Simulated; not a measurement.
# MnPt3: parallel and opposed starts, part 2 of 2

Aim: find out whether MnPt3 carries moments, and which collinear order costs least.

Plane-wave spin-polarised DFT; first run at PBE; each input names its own settings.

So far, largest site moment (μB): step 2 (order 1, typed as ferro +) 3.76; step 3 (order 2, typed as antiferro q=(0,1/2,1/2) +−) 3.74.

In doubt: couplings from runs with rigid moments are approximate, which bears on exchange couplings and what follows from them.

## (4) Run 3 (antiferro q=(1/2,1/2,1/2) +−)

Level of this step: PBE; plane-wave spin-polarised DFT, collinear, default PAW files, self-consistent single point.

The density is converged from the given moments; the state reached depends on that start.

This order needs a doubled cell of 8 atoms.

This run holds the same structure in another cell (a 3.900 → 7.800 Å, b 7.800 → 5.515 Å, α 45.0 → 60.0°, β 90.0 → 45.0°, γ 90.0 → 45.0°).

input.yaml reads:

```yaml
crystal:
  lattice:
    - [7.8, 0.0, 0.0]
    - [3.9, 3.9, 0.0]
    - [3.9, 0.0, 3.9]
  atoms:
    - { symbol: Mn, position: [0.0, 0.0, 0.0], spin: 3.5 }
    - { symbol: Mn, position: [0.5, 0.0, 0.0], spin: -3.5 }
    - { symbol: Pt, position: [0.5, 0.5, 0.5] }
    - { symbol: Pt, position: [0.0, 0.5, 0.5] }
    - { symbol: Pt, position: [0.0, 0.0, 0.5] }
    - { symbol: Pt, position: [0.5, 0.0, 0.5] }
    - { symbol: Pt, position: [0.0, 0.5, 0.0] }
    - { symbol: Pt, position: [0.5, 0.5, 0.0] }
magnetization:
  spin_polarized: true
kpoints:
  mp_grid: { grid: [6, 12, 12] }
hamiltonian:
  xc: pbe
scf:
  occupations: { method: fermi_dirac, width: 0.05 }
  lower_state_search: "off"
checkpoint:
  write: ground.run
  compress: false
  write_wavefunctions: false
  write_every: 100000
```

Launch:

```sh
$ dft run input.yaml --threads 2 --pin off --max-ram 5120MiB --backend cpu --events-out ev --progress --plain --runs-dir out
```

Numbers of over 12 decimals in the logs are rounded to 6 here.

The program printed:

```text
[...]
Crystal: 8 atoms, lattice volume = 118.638 Å³
Basis set: ecut = 420 eV, 2277 PW (Γ)
Bands: 87, of which v1, the nominal top of the filled ones, is band 69 counted from 1 (68 counted from 0)
Symmetry: 48 space group operations
[...]
k-points: 44 of 864
[...]
Starting moments: Σ|m| = 7 μB on 2 of 8 sites
[...]
Free energy (F): -82938.140659 eV
[...]
Internal energy: -82938.057908 eV  (E = F + TS)
E sigma→0 (E₀):  -82938.099283 eV
Entropy (-TS):   -0.082751 eV (-10.344 meV/atom)
Fermi energy:    21.484509 eV
[...]
[key lines of the parts left out:]
SCF converged after 13 iterations
Magnetization: 0.0000 μB (69.0000 up, 69.0000 down)
```

Wall time 26 s (2 threads of Arm Neoverse N1, shared host); peak memory 0.81 GiB; 51 s of CPU time.

Site moment by atom:

| atom | site moment (μB) |
| --- | --- |
| Mn1 | 3.72 |
| Mn2 | -3.72 |
| Pt3 | 0.00 |
| Pt4 | 0.00 |
| Pt5 | 0.00 |
| Pt6 | 0.00 |
| Pt7 | 0.00 |
| Pt8 | 0.00 |

The run ends antiferromagnetic, with moments up to 3.72 μB, 49.1 meV an atom above the first run in free energy.

## (5) Run 4 (antiferro q=(0,0,1/2) +−)

A self-consistent run from these starting moments shows which magnetic state they lead to.

This order needs a doubled cell of 8 atoms.

This run holds the same structure in another cell (a 7.800 → 3.900 Å, b 5.515 → 3.900 Å, c 5.515 → 7.800 Å, α 60.0 → 90.0°, β 45.0 → 90.0°, γ 45.0 → 90.0°).

input.yaml, the sections that differ from step 4:

```yaml
crystal:
  lattice:
    - [3.9, 0.0, 0.0]
    - [0.0, 3.9, 0.0]
    - [0.0, 0.0, 7.8]
  atoms:
    - { symbol: Mn, position: [0.0, 0.0, 0.0], spin: 3.5 }
    - { symbol: Mn, position: [0.0, 0.0, 0.5], spin: -3.5 }
    - { symbol: Pt, position: [0.0, 0.5, 0.25] }
    - { symbol: Pt, position: [0.0, 0.5, 0.75] }
    - { symbol: Pt, position: [0.5, 0.0, 0.25] }
    - { symbol: Pt, position: [0.5, 0.0, 0.75] }
    - { symbol: Pt, position: [0.5, 0.5, 0.0] }
    - { symbol: Pt, position: [0.5, 0.5, 0.5] }
kpoints:
  mp_grid: { grid: [12, 12, 6] }
# magnetization, hamiltonian, scf, checkpoint: as in step 4
```

The program printed:

```text
[...]
Crystal: 8 atoms, lattice volume = 118.638 Å³
Basis set: ecut = 420 eV, 2355 PW (Γ)
Bands: 87, of which v1, the nominal top of the filled ones, is band 69 counted from 1 (68 counted from 0)
Symmetry: 16 space group operations
[...]
k-points: 112 of 864
[...]
Starting moments: Σ|m| = 7 μB on 2 of 8 sites
[...]
Free energy (F): -82938.452137 eV
[...]
Internal energy: -82938.382616 eV  (E = F + TS)
E sigma→0 (E₀):  -82938.417376 eV
Entropy (-TS):   -0.069521 eV (-8.690 meV/atom)
Fermi energy:    21.489450 eV
[...]
[key lines of the parts left out:]
SCF converged after 13 iterations
Magnetization: 0.0000 μB (69.0000 up, 69.0000 down)
```

Elapsed: 75 s, on 2 threads; peak memory 1.3 GiB; 2.5 min of CPU time.

The run ends antiferromagnetic, with moments up to 3.74 μB, 10.1 meV an atom above the first run in free energy.

## (6) The states side by side

Lowest of the starts tried; no proof of the ground state. Ranking, by row:

| typed order | final state | order kept | energy over the lowest (meV an atom) | energy (meV a magnetic atom) | largest moment (μB) | net moment (μB a cell) | atoms |
| --- | --- | --- | --- | --- | --- | --- | --- |
| ferro + | ferromagnetic | yes | 0 | 0 | 3.76 | 4.218 | 4 |
| antiferro q=(0,1/2,1/2) +- | antiferromagnetic | yes | 7.666 | 30.66 | 3.737 | 0 | 8 |
| antiferro q=(0,0,1/2) +- | antiferromagnetic | yes | 10.14 | 40.56 | 3.741 | 0 | 8 |
| antiferro q=(1/2,1/2,1/2) +- | antiferromagnetic | yes | 49.08 | 196.3 | 3.722 | 0 | 8 |

## (7) Do the couplings give these energies?

Couplings from a run on the lowest state (rigid moments), the nearest shells, then any above a tenth of the largest J:

| pair | distance (Å) | mean J (meV) | range within the shell (meV) |
| --- | --- | --- | --- |
| Mn–Mn | 3.90 | 8.22 | 0 |
| Mn–Mn | 5.52 | -2.08 | 0 |
| Mn–Mn | 6.75 | 1.93 | 0 |
| Mn–Mn | 7.80 | -0.985 | 0 |
| Mn–Mn | 8.72 | 0.0512 | 0 |
| Mn–Mn | 9.55 | 0.157 | 0 |

With E = −Σ J e·e over ordered pairs, summed pair by pair out to 11.03 Å, the orders cost (meV a magnetic atom):

| typed order | self-consistent | from the couplings |
| --- | --- | --- |
| ferro + | 0.0 | 0.0 |
| antiferro q=(0,1/2,1/2) +- | 30.7 | 39.2 |
| antiferro q=(0,0,1/2) +- | 40.6 | 36.3 |
| antiferro q=(1/2,1/2,1/2) +- | 196.3 | 131.9 |

## (8) Summary of results

```
lowest state found                : ferromagnetic (typed ferro +)
largest site moment in that state : 3.76 μB
net moment a cell in that state   : 4.22 μB
next state                        : antiferromagnetic, 30.7 meV a magnetic atom higher
```

In words: Of the runs that finished, the ferromagnetic state from the start «ferro +» lies lowest, with moments up to 3.76 μB, 31 meV a magnetic atom below the next, an antiferromagnetic state. The moments on Mn change by no more than 1 % between the orders, so they keep their size. The couplings rank the orders otherwise than the self-consistent runs; why was not tested.

To bear in mind: Only free energies at a smearing of 0.05 eV are compared; with states at the Fermi level the differences shift at zero width. Only 4 distinct collinear end states were compared; further patterns, canted and longer-period orders are not in the ranking. The cell is a database entry; whether it is the phase that this substance takes at low temperature was not checked, so the results belong to this structure alone. The program's own search for lower states was off in the run that this rests on.

[Logs and program files are shortened in this print: banners, set-up blocks, solver, clock and traceback lines can be left out without a mark of their own.]

[Logs are printed without paths, hosts, clocks, repeated set-up lines and the standing remarks that a program may print on its own settings, such as how far it seeks lower states.]

[Hosts, paths, dates, database ids (printed as entryN), source tags and the programs' standing remarks are cut or masked in the printed files.]

[Where a cell is said to come from a database of computed structures, the database is the Materials Project.]
